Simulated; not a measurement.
# MgF2 (P4_2/mnm): P_F, q = 0

Aim: the structure, spin and electronic states of P_F in MgF2 (P4_2/mnm) with charge 0. The model is a cell of 72 host atoms with 1 F taken out and 1 P put in.

Main program and level: unnamed code; plane-wave PAW DFT, PBEsol; relaxation and single points of a defect supercell.

### 1. The starting structure

The cell holds 72 atoms: 24 Mg, 47 F and 1 P. Cell: a = 9.279 Å, b = 9.279 Å, c = 9.191 Å, α = 90.0°, β = 90.0°, γ = 90.0°. It derives from MgF2 (space group P4_2/mnm). Nearest the centre at fractional (0.402, 0.598, 0.500): P28 at 0.00 Å, Mg25 at 1.99 Å, Mg62 at 2.00 Å, Mg68 at 2.00 Å, F48 at 2.58 Å, F29 at 2.82 Å, F15 at 2.82 Å, F35 at 2.82 Å.

As a file:

```xyz
72
Lattice="9.2787 0.0000 0.0000 0.0000 9.2787 0.0000 0.0000 0.0000 9.1909" Properties=species:S:1:pos:R:3 pbc="T T T"
Mg    2.3197    2.3197    1.5318
Mg    0.0000    0.0000    0.0000
F     3.2315    3.2315    0.0000
F     3.7276    0.9118    1.5318
F     1.4079    1.4079    0.0000
F     0.9118    3.7276    1.5318
Mg    2.3197    2.3197    4.5955
Mg    0.0000    0.0000    3.0636
F     3.2315    3.2315    3.0636
F     3.7276    0.9118    4.5955
F     1.4079    1.4079    3.0636
F     0.9118    3.7276    4.5955
Mg    2.3197    2.3197    7.6591
Mg    0.0000    0.0000    6.1273
F     3.2315    3.2315    6.1273
F     3.7276    0.9118    7.6591
F     1.4079    1.4079    6.1273
F     0.9118    3.7276    7.6591
Mg    2.3197    6.9591    1.5318
Mg    0.0000    4.6394    0.0000
F     3.2315    7.8709    0.0000
F     3.7276    5.5512    1.5318
F     1.4079    6.0472    0.0000
F     0.9118    8.3669    1.5318
Mg    2.3197    6.9591    4.5955
Mg    0.0000    4.6394    3.0636
F     3.2315    7.8709    3.0636
P     3.7276    5.5512    4.5955
F     1.4079    6.0472    3.0636
F     0.9118    8.3669    4.5955
Mg    2.3197    6.9591    7.6591
Mg    0.0000    4.6394    6.1273
F     3.2315    7.8709    6.1273
F     3.7276    5.5512    7.6591
F     1.4079    6.0472    6.1273
F     0.9118    8.3669    7.6591
Mg    6.9591    2.3197    1.5318
Mg    4.6394    0.0000    0.0000
F     7.8709    3.2315    0.0000
F     8.3669    0.9118    1.5318
F     6.0472    1.4079    0.0000
F     5.5512    3.7276    1.5318
Mg    6.9591    2.3197    4.5955
Mg    4.6394    0.0000    3.0636
F     7.8709    3.2315    3.0636
F     8.3669    0.9118    4.5955
F     6.0472    1.4079    3.0636
F     5.5512    3.7276    4.5955
Mg    6.9591    2.3197    7.6591
Mg    4.6394    0.0000    6.1273
F     7.8709    3.2315    6.1273
F     8.3669    0.9118    7.6591
F     6.0472    1.4079    6.1273
F     5.5512    3.7276    7.6591
Mg    6.9591    6.9591    1.5318
Mg    4.6394    4.6394    0.0000
F     7.8709    7.8709    0.0000
F     8.3669    5.5512    1.5318
F     6.0472    6.0472    0.0000
F     5.5512    8.3669    1.5318
Mg    6.9591    6.9591    4.5955
Mg    4.6394    4.6394    3.0636
F     7.8709    7.8709    3.0636
F     8.3669    5.5512    4.5955
F     6.0472    6.0472    3.0636
F     5.5512    8.3669    4.5955
Mg    6.9591    6.9591    7.6591
Mg    4.6394    4.6394    6.1273
F     7.8709    7.8709    6.1273
F     8.3669    5.5512    7.6591
F     6.0472    6.0472    6.1273
F     5.5512    8.3669    7.6591
```

The host's dielectric constants go in as inputs: (2.03, 2.03, 2.06) for the electrons alone, (5.73, 5.73, 4.84) with the ions, from a response run on this crystal (DFPT, PBEsol) at that run's own cell.

The cell's shortest repeat is 9.2 Å.

### 2. Relaxing the atoms, PBEsol

Random displacements of about 0.05 Å break the site symmetry at the start, so that the relaxation can reach a distorted minimum if there is one. Forces are taken at one point at (¼, ¼, ¼).

q0.relax/input.yaml reads:

```yaml
crystal:
  lattice:
    - [4.63936861, 0.0, 0.0]
    - [0.0, 4.63936861, 0.0]
    - [0.0, 0.0, 3.06364118]
  atoms:
    - { symbol: Mg, position: [0.5, 0.5, 0.5] }
    - { symbol: Mg, position: [0.0, 0.0, 0.0] }
    - { symbol: F, position: [0.69653738, 0.69653738, 0.0] }
    - { symbol: F, position: [0.80346262, 0.19653738, 0.5] }
    - { symbol: F, position: [0.30346262, 0.30346262, 0.0] }
    - { symbol: F, position: [0.19653738, 0.80346262, 0.5] }
  supercell: [2, 2, 3]
  defects: [{ substitution: { at: 27, symbol: P } }]
basis:
  ecutwfc: 420
  xc_grid: 2
hamiltonian:
  xc: pbesol
  pseudopotentials: { kind: paw, paw: { folder: soft_1 }, xc_functional: pbe }
kpoints:
  mp_grid: { grid: [1, 1, 1], shift: [0.25, 0.25, 0.25] }
scf:
  occupations: { method: fixed }
  max_iter: 60
output:
  forces: true
  charged_corrections: { epsilon: [2.03, 2.03, 2.06], static_epsilon: [5.73, 5.73, 4.84] }
relax:
  f_tol: 0.02
  max_steps: 80
  random_displacement: { amplitude: 0.05, seed: 605 }
checkpoint:
  write: "../q0.relax.run"
  compress: false
  write_wavefunctions: true
  write_every: 100000
```

Command:

```sh
$ dft run input.yaml --threads 4 --pin off --max-ram 15073MiB --backend cpu --events-out ev --progress --plain --runs-dir out
```

Numbers of over 12 decimals in the logs are rounded to 6 here.

What it wrote:

```text
[... repeated set-up lines and file paths are left out, and long positions are rounded to six places ...]
Engine: dft, aarch64-unknown-linux-gnu
Pseudopotentials: kind: paw
Pseudopotential: Mg, paw, valence charge 10, recommended cutoff 420 eV (normal), soft_1/Mg.paw
Pseudopotential: F, paw, valence charge 7, recommended cutoff 420 eV (normal), soft_1/F.paw
Pseudopotential: P, paw, valence charge 5, recommended cutoff 420 eV (normal), soft_1/P.paw
Functional definition: PBEsol
  exchange = pbesol_x
  correlation = pbesol_c
Crystal: 72 atoms, lattice volume = 791.292 Å³
Basis set: ecut = 420 eV, 15483 PW (Γ), exchange–correlation on 128×128×128 points (8 copies of the dense FFT grid, shifted against one another)
Bands: 359, of which v1, the nominal top of the filled ones, is band 287 counted from 1 (286 counted from 0)
Symmetry: 1 space group operations
k-points: 1
Non-local potential: Mg, projectors of the file, l = 0: 3, l = 1: 2, l = 2: 1
Non-local potential: F, projectors of the file, l = 0: 2, l = 1: 2, l = 2: 1
Non-local potential: P, projectors of the file, l = 0: 2, l = 1: 2, l = 2: 1
PAW form: soft (Blöchl's): semilocal exchange-correlation on the pseudo side does not see the compensation charge
PAW frozen core: Mg, regenerated for the run's functional, and the local potential with it (the file was generated under x = pbe(κ = 0.804, μ = 0.219515), c = pbe(β = 0.066725))
PAW frozen core: F, regenerated for the run's functional, and the local potential with it (the file was generated under x = pbe(κ = 0.804, μ = 0.219515), c = pbe(β = 0.066725))
PAW frozen core: P, regenerated for the run's functional, and the local potential with it (the file was generated under x = pbe(κ = 0.804, μ = 0.219515), c = pbe(β = 0.066725))
PAW one-centre angular grid: Mg, 110 points (default); XC on 64 Gauss nodes
PAW one-centre angular grid: F, 110 points (default); XC on 64 Gauss nodes
PAW one-centre angular grid: P, 110 points (default); XC on 64 Gauss nodes
Initial density: superposition of atomic densities (chi_scale 0.1, normalization cell, long waves kept (reshape's long-wave potential 0.67 eV rms))
Initial wavefunctions: pseudopotential atomic-orbital guess
Functional: x = pbesol(κ = 0.804, μ = 0.123457), c = pbesol(β = 0.046)
SCF iter   1: F=—  HF=-84397.048128 eV  |F-HF|=—  |Δ(HF+E_count)|=         —  Δρ=1.30e-1  dr2=1.42e2  ethr=3.10e-3  ⟨swp⟩=7.0  Hψ=1076  notcnv=0  defer=68
preconditioner: auto → Resta (q_TF=auto, 2.586 Å⁻¹)  ε∞=3.1  [insulator: Δε(μ)=0.172 eV  Ē_g=17.819 eV  n_scr=250 (ndim 8)  ℏωp=25.8 eV  f_vac=0.002  ε∞_Penn≈3.1]
SCF iter   2: F=—  HF=-84364.034644 eV  |F-HF|=—  |Δ(HF+E_count)|=    3.30e1  Δρ=5.80e-2  dr2=2.17e1  ethr=3.10e-3  ⟨swp⟩=3.0  Hψ=675  notcnv=0  defer=70
SCF iter   3: F=—  HF=-84359.598168 eV  |F-HF|=—  |Δ(HF+E_count)|=    4.44e0  Δρ=2.57e-2  dr2=5.68e0  ethr=3.10e-3  ⟨swp⟩=2.0  Hψ=549  notcnv=0  defer=67
SCF iter   4: F=—  HF=-84358.233323 eV  |F-HF|=—  |Δ(HF+E_count)|=    1.36e0  Δρ=8.31e-3  dr2=5.26e-1  ethr=9.89e-4  ⟨swp⟩=3.0  Hψ=533  notcnv=0  defer=68
SCF iter   5: F=—  HF=-84358.260543 eV  |F-HF|=—  |Δ(HF+E_count)|=   2.72e-2  Δρ=2.07e-2  dr2=3.19e0  ethr=9.17e-5  ⟨swp⟩=3.0  Hψ=457  notcnv=0  defer=70
SCF iter   6: F=—  HF=-84358.156197 eV  |F-HF|=—  |Δ(HF+E_count)|=   1.04e-1  Δρ=3.96e-3  dr2=1.22e-1  ethr=9.17e-5  ⟨swp⟩=2.0  Hψ=386  notcnv=0  defer=70
SCF iter   7: F=—  HF=-84358.172392 eV  |F-HF|=—  |Δ(HF+E_count)|=   1.62e-2  Δρ=4.77e-3  dr2=1.69e-1  ethr=2.12e-5  ⟨swp⟩=3.0  Hψ=449  notcnv=0  defer=70
SCF iter   8: F=—  HF=-84358.159348 eV  |F-HF|=—  |Δ(HF+E_count)|=   1.30e-2  Δρ=1.83e-3  dr2=2.44e-2  ethr=2.12e-5  ⟨swp⟩=2.0  Hψ=437  notcnv=0  defer=70
SCF iter   9: F=—  HF=-84358.160645 eV  |F-HF|=—  |Δ(HF+E_count)|=   1.30e-3  Δρ=1.94e-3  dr2=2.90e-2  ethr=4.25e-6  ⟨swp⟩=2.0  Hψ=441  notcnv=0  defer=70
SCF iter  10: F=—  HF=-84358.159930 eV  |F-HF|=—  |Δ(HF+E_count)|=   7.14e-4  Δρ=1.44e-3  dr2=1.59e-2  ethr=4.25e-6  ⟨swp⟩=2.0  Hψ=293  notcnv=0  defer=70
SCF iter  11: F=—  HF=-84358.158423 eV  |F-HF|=—  |Δ(HF+E_count)|=   1.51e-3  Δρ=1.23e-3  dr2=1.16e-2  ethr=2.77e-6  ⟨swp⟩=2.0  Hψ=436  notcnv=0  defer=70
SCF iter  12: F=—  HF=-84358.156919 eV  |F-HF|=—  |Δ(HF+E_count)|=   1.50e-3  Δρ=8.91e-4  dr2=6.20e-3  ethr=2.03e-6  ⟨swp⟩=2.0  Hψ=437  notcnv=0  defer=70
SCF iter  13: F=—  HF=-84358.157539 eV  |F-HF|=—  |Δ(HF+E_count)|=   6.20e-4  Δρ=2.54e-3  dr2=5.07e-2  ethr=1.08e-6  ⟨swp⟩=2.0  Hψ=528  notcnv=0  defer=70
SCF iter  14: F=—  HF=-84358.162520 eV  |F-HF|=—  |Δ(HF+E_count)|=   4.98e-3  Δρ=1.28e-2  dr2=1.28e0  ethr=1.08e-6  ⟨swp⟩=2.0  Hψ=437  notcnv=0  defer=70  recentre
SCF iter  15: F=—  HF=-84358.157963 eV  |F-HF|=—  |Δ(HF+E_count)|=   4.56e-3  Δρ=7.08e-4  dr2=3.92e-3  ethr=1.08e-6  ⟨swp⟩=2.0  Hψ=437  notcnv=0  defer=70
SCF iter  16: F=—  HF=-84358.157313 eV  |F-HF|=—  |Δ(HF+E_count)|=   6.49e-4  Δρ=5.10e-4  dr2=2.04e-3  ethr=6.83e-7  ⟨swp⟩=2.0  Hψ=436  notcnv=0  defer=70
SCF iter  17: F=—  HF=-84358.157120 eV  |F-HF|=—  |Δ(HF+E_count)|=   1.93e-4  Δρ=5.55e-4  dr2=2.44e-3  ethr=3.55e-7  ⟨swp⟩=2.0  Hψ=436  notcnv=0  defer=70
SCF iter  18: F=—  HF=-84358.157133 eV  |F-HF|=—  |Δ(HF+E_count)|=   1.34e-5  Δρ=4.12e-4  dr2=1.33e-3  ethr=3.55e-7  ⟨swp⟩=1.0  Hψ=292  notcnv=0  defer=70
SCF iter  19: F=—  HF=-84358.157008 eV  |F-HF|=—  |Δ(HF+E_count)|=   1.25e-4  Δρ=2.10e-4  dr2=3.50e-4  ethr=2.32e-7  ⟨swp⟩=2.0  Hψ=436  notcnv=0  defer=70
SCF iter  20: F=—  HF=-84358.156993 eV  |F-HF|=—  |Δ(HF+E_count)|=   1.52e-5  Δρ=6.05e-5  dr2=3.05e-5  ethr=6.10e-8  ⟨swp⟩=1.0  Hψ=292  notcnv=0  defer=70
SCF iter  21: F=—  HF=-84358.156992 eV  |F-HF|=—  |Δ(HF+E_count)|=   9.91e-7  Δρ=1.04e-4  dr2=8.35e-5  ethr=5.31e-9  ⟨swp⟩=2.0  Hψ=436  notcnv=0  defer=70
SCF iter  22: F=—  HF=-84358.157005 eV  |F-HF|=—  |Δ(HF+E_count)|=   1.31e-5  Δρ=1.88e-4  dr2=2.76e-4  ethr=5.31e-9  ⟨swp⟩=2.0  Hψ=436  notcnv=0  defer=70  recentre
SCF iter  23: F=—  HF=-84358.156992 eV  |F-HF|=—  |Δ(HF+E_count)|=   1.27e-5  Δρ=5.32e-5  dr2=2.00e-5  ethr=5.31e-9  ⟨swp⟩=2.0  Hψ=436  notcnv=0  defer=70
SCF iter  24: F=—  HF=-84358.156992 eV  |F-HF|=—  |Δ(HF+E_count)|=   2.56e-8  Δρ=5.54e-5  dr2=2.47e-5  ethr=1.74e-9  ⟨swp⟩=4.0  Hψ=994  notcnv=0
SCF iter  25: F=-84358.156989 eV  HF=-84358.156992 eV  |F-HF|=2.98e-6  |Δ(HF+E_count)|=   5.34e-7  Δρ=2.64e-5  dr2=5.34e-6  ethr=1.74e-9  ⟨swp⟩=3.0  Hψ=999  notcnv=0
SCF 1 converged in 25 iterations: F = -84358.156989 eV  dr2 = 5.34e-6
  greatest PAW one-centre occupation: 1.000 electrons in one spin orbital (limit 2), on the Mg atom at site 61 (counted from 0), in its partial waves of l = 1
relax step   1: F+E_penalty+E_count = -84358.15698896 eV  Δ(F+E_penalty+E_count) = +0.000e0 eV  max|allowed force component| = 5.859e0 eV/Å  Δτ_max = 0.0000 Å  (25 SCF iters, dr2 threshold 1.00e-5 eV, accepted)
[... the SCF cycles and remarks between the steps are left out from here to the last step ...]
relax step   2: F+E_penalty+E_count = -84361.06673291 eV  Δ(F+E_penalty+E_count) = -2.910e0 eV  max|allowed force component| = 2.504e0 eV/Å  Δτ_max = 0.1948 Å  (11 SCF iters, dr2 threshold 1.00e-4 eV, accepted)
relax step   3: F+E_penalty+E_count = -84362.48720344 eV  Δ(F+E_penalty+E_count) = -1.420e0 eV  max|allowed force component| = 6.788e-1 eV/Å  Δτ_max = 0.2000 Å  (20 SCF iters, dr2 threshold 1.00e-4 eV, accepted)
relax step   4: F+E_penalty+E_count = -84362.60916208 eV  Δ(F+E_penalty+E_count) = -1.220e-1 eV  max|allowed force component| = 4.154e-1 eV/Å  Δτ_max = 0.1054 Å  (12 SCF iters, dr2 threshold 3.38e-5 eV, accepted)
relax step   5: F+E_penalty+E_count = -84362.63646415 eV  Δ(F+E_penalty+E_count) = -2.730e-2 eV  max|allowed force component| = 3.483e-2 eV/Å  Δτ_max = 0.0444 Å  (11 SCF iters, dr2 threshold 1.27e-5 eV, accepted)
relax step   6: F+E_penalty+E_count = -84362.63819786 eV  Δ(F+E_penalty+E_count) = -1.734e-3 eV  max|allowed force component| = 3.816e-2 eV/Å  Δτ_max = 0.0144 Å  (10 SCF iters, accepted)
relax step   7: F+E_penalty+E_count = -84362.63838245 eV  Δ(F+E_penalty+E_count) = -1.846e-4 eV  max|allowed force component| = 6.353e-3 eV/Å  Δτ_max = 0.0052 Å  (7 SCF iters, accepted)
SCF iter   1: F=—  HF=-84362.639520 eV  |F-HF|=—  |Δ(HF+E_count)|=         —  Δρ=1.14e-3  dr2=1.13e-2  ethr=7.19e-5  ⟨swp⟩=4.0  Hψ=491  notcnv=0  defer=70
SCF iter   2: F=—  HF=-84362.637076 eV  |F-HF|=—  |Δ(HF+E_count)|=   2.44e-3  Δρ=4.16e-4  dr2=8.36e-4  ethr=1.97e-6  ⟨swp⟩=3.0  Hψ=529  notcnv=0  defer=70
SCF iter   3: F=—  HF=-84362.637043 eV  |F-HF|=—  |Δ(HF+E_count)|=   3.24e-5  Δρ=4.95e-4  dr2=1.92e-3  ethr=1.46e-7  ⟨swp⟩=2.0  Hψ=487  notcnv=0  defer=70
SCF iter   4: F=—  HF=-84362.637272 eV  |F-HF|=—  |Δ(HF+E_count)|=   2.29e-4  Δρ=1.17e-3  dr2=1.12e-2  ethr=1.46e-7  ⟨swp⟩=2.0  Hψ=436  notcnv=0  defer=70  recentre
SCF iter   5: F=—  HF=-84362.637005 eV  |F-HF|=—  |Δ(HF+E_count)|=   2.67e-4  Δρ=7.85e-5  dr2=4.06e-5  ethr=1.46e-7  ⟨swp⟩=2.0  Hψ=436  notcnv=0  defer=70
SCF iter   6: F=—  HF=-84362.638442 eV  |F-HF|=—  |Δ(HF+E_count)|=   1.44e-3  Δρ=1.68e-5  dr2=2.05e-6  ethr=7.08e-9  ⟨swp⟩=3.0  Hψ=488  notcnv=0  defer=70
SCF iter   7: F=—  HF=-84362.638443 eV  |F-HF|=—  |Δ(HF+E_count)|=   3.03e-7  Δρ=7.49e-6  dr2=2.68e-7  ethr=3.57e-10  ⟨swp⟩=2.0  Hψ=486  notcnv=0  defer=70
SCF iter   8: F=-84362.638443 eV  HF=-84362.638443 eV  |F-HF|=1.62e-8  |Δ(HF+E_count)|=   1.47e-7  Δρ=3.38e-6  dr2=5.86e-8  ethr=1.74e-11  ⟨swp⟩=4.0  Hψ=1133  notcnv=0
SCF 8 converged in 8 iterations: F = -84362.638443 eV  dr2 = 5.86e-8
relax step   8: F+E_penalty+E_count = -84362.63844269 eV  Δ(F+E_penalty+E_count) = -6.024e-5 eV  max|allowed force component| = 6.844e-3 eV/Å  Δτ_max = 0.0193 Å  (8 SCF iters, accepted)
NSCF: frozen V_eff on 1 k-points
the band table was solved once a step of the walk had ended and its energy, with any forces and stress, was formed, with the checks that follow a solve (1518 applications of the Hamiltonian). They found nothing against the state; [...]
SCF converged after 8 iterations
Free energy (F): -84362.638443 eV
Harris-Foulkes:  -84362.638443 eV  (|F-HF|=1.62e-8)
Internal energy: -84362.638443 eV  (E = F + TS)
E sigma→0 (E₀):  -84362.638443 eV
Fermi energy:    6.113309 eV
--- Per-component energies (eV) ---
  E_band       = -9753.648796
  E_kinetic    = 11128.820538
  E_local      = -66302.764471  (includes V_loc(G=0)·N_el)
  E_nonlocal   = 8836.155093
  E_hartree    = 23278.305943
  E_xc         = -4306.631415
  E_vxc        = -5530.813439  (∫ρ·V_xc dr)
  E_paw        = -16817.787560  (= ΣΔE_a)
  E_vpaw       = -4441.688932  (= ΣTr[D̂ρ^β])
  E_aug_tail   = 0.029272  (compensation charges beyond the density's cutoff)
  E_ewald      = -40182.219440
  E_core_change = 3.453597  (= ΣΔE_core)
  E_smearing   = -0.000000  (= −TS)
  E_closure    = 0.000000  (closes the sum)
  Σ components = -84362.638443   (vs F -84362.638443, Δ=0.00e0)
--- Forces (eV/Å), atoms counted from 1 ---
  atom   1  Mg    -0.00003416     0.00000832    -0.00075378
  atom   2  Mg    -0.00014946     0.00062329     0.00034491
  [... 12 atoms left out ...]
  atom  15  F      0.00026693    -0.00123290    -0.00098302
  [... 9 atoms left out ...]
  atom  25  Mg    -0.00197863     0.00582937    -0.00159137
  [... 2 atoms left out ...]
  atom  28  P      0.00684425    -0.00436016     0.00324051
  atom  29  F     -0.00087838     0.00048247     0.00171643
  [... 3 atoms left out ...]
  atom  33  F     -0.00153015    -0.00036963    -0.00299371
  [... 1 atom left out ...]
  atom  35  F      0.00134881     0.00028053    -0.00196059
  [... 12 atoms left out ...]
  atom  48  F     -0.00570553     0.00399523    -0.00072093
  [... 13 atoms left out ...]
  atom  62  Mg    -0.00128565    -0.00067931    -0.00675407
  [... 5 atoms left out ...]
  atom  68  Mg    -0.00007933    -0.00014426     0.00245450
  [... 2 atoms left out ...]
  atom  71  F      0.00339314    -0.00109950     0.00069812
  [... 1 atom left out ...]
  max |Σ_I F_I| component: 3.97e-5 eV/Å
--- Band table (eV) ---
  k-point 0: bands = ["-68.2000", "-68.1929", "-68.0971", "-68.0963", [... 351 left out ...] "17.8946", "17.9185", "17.9712", "18.0168"]
--- Relaxed structure (8 steps of the walk, 8 accepted, 0 SCFs on fresh bases) ---
  F+E_penalty+E_count = -84362.63844269 eV   max|allowed force component| = 6.844e-3 eV/Å
  atoms:
    - { symbol: Mg, position: [0.250696, 0.248213, 0.164622] }
    - { symbol: Mg, position: [0.003962, -0.004625, -0.000837] }
    [... 12 atoms left out ...]
    - { symbol: F, position: [0.355168, 0.339569, 0.667199] }
    [... 9 atoms left out ...]
    - { symbol: Mg, position: [0.216855, 0.783251, 0.499239] }
    [... 2 atoms left out ...]
    - { symbol: P, position: [0.393083, 0.610078, 0.499003] }
    - { symbol: F, position: [0.130697, 0.667684, 0.329194] }
    [... 3 atoms left out ...]
    - { symbol: F, position: [0.330176, 0.870580, 0.670055] }
    [... 1 atom left out ...]
    - { symbol: F, position: [0.131207, 0.667253, 0.669010] }
    [... 12 atoms left out ...]
    - { symbol: F, position: [0.610308, 0.387907, 0.499213] }
    [... 13 atoms left out ...]
    - { symbol: Mg, position: [0.519466, 0.479267, 0.319248] }
    [... 5 atoms left out ...]
    - { symbol: Mg, position: [0.519975, 0.480048, 0.679064] }
    [... 2 atoms left out ...]
    - { symbol: F, position: [0.662019, 0.643267, 0.667941] }
    [... 1 atom left out ...]
```

Run time: 2.6 min. Hardware: 4 threads of Arm Neoverse V1, shared host; peak memory 1.8 GiB.

Step by step:

```
step  energy less that of the first step (eV)  largest force component (eV/Å)
   1                                   0.0000                          5.8593
   2                                  -2.9097                          2.5042
   3                                  -4.3302                          0.6788
   4                                  -4.4522                          0.4154
   5                                  -4.4795                          0.0348
   6                                  -4.4812                          0.0382
   7                                  -4.4814                          0.0064
   8                                  -4.4815                          0.0068
```

The atoms that moved most (Å, from the sites as typed, ahead of the random displacement, the mean shift of all atoms taken out):

| atom | dx | dy | dz | length |
| --- | --- | --- | --- | --- |
| Mg25 | -0.309 | 0.316 | 0.001 | 0.442 |
| Mg62 | 0.179 | -0.185 | -0.122 | 0.285 |
| Mg68 | 0.184 | -0.178 | 0.122 | 0.284 |
| F33 | -0.169 | 0.214 | 0.039 | 0.276 |
| F27 | -0.165 | 0.210 | -0.037 | 0.270 |
| F30 | -0.195 | 0.181 | 0.000 | 0.266 |
| F29 | -0.196 | 0.155 | -0.030 | 0.252 |
| F35 | -0.192 | 0.151 | 0.029 | 0.246 |

The largest force component ends at 0.0068 eV/Å, within the tolerance of 0.02 eV/Å. The energy fell by 4.48 eV, counted from the randomly displaced start.

Neighbours of P28 at the end:

| atom | distance (Å) |
| --- | --- |
| Mg25 | 2.293 |
| Mg62 | 2.362 |
| Mg68 | 2.362 |
| F48 | 2.883 |
| F27 | 2.935 |
| F35 | 2.937 |
| F29 | 2.941 |
| F33 | 2.942 |
| F65 | 2.944 |
| F71 | 2.955 |
| F15 | 2.969 |
| F9 | 2.978 |

[end of part 1 of 2]

[Logs are printed without paths, hosts, clocks, repeated set-up lines and the standing remarks that a program may print on its own settings, such as how far it seeks lower states.]

[Hosts, paths, dates, database ids (printed as entryN), source tags and the programs' standing remarks are cut or masked in the printed files.]

[A defect's name tells the site on which it was built; relaxed atoms can leave that site.]

[For some hosts the program warned that the k-mesh of the response run may be too coarse for force constants and the static dielectric constant; such warnings are not shown here.]
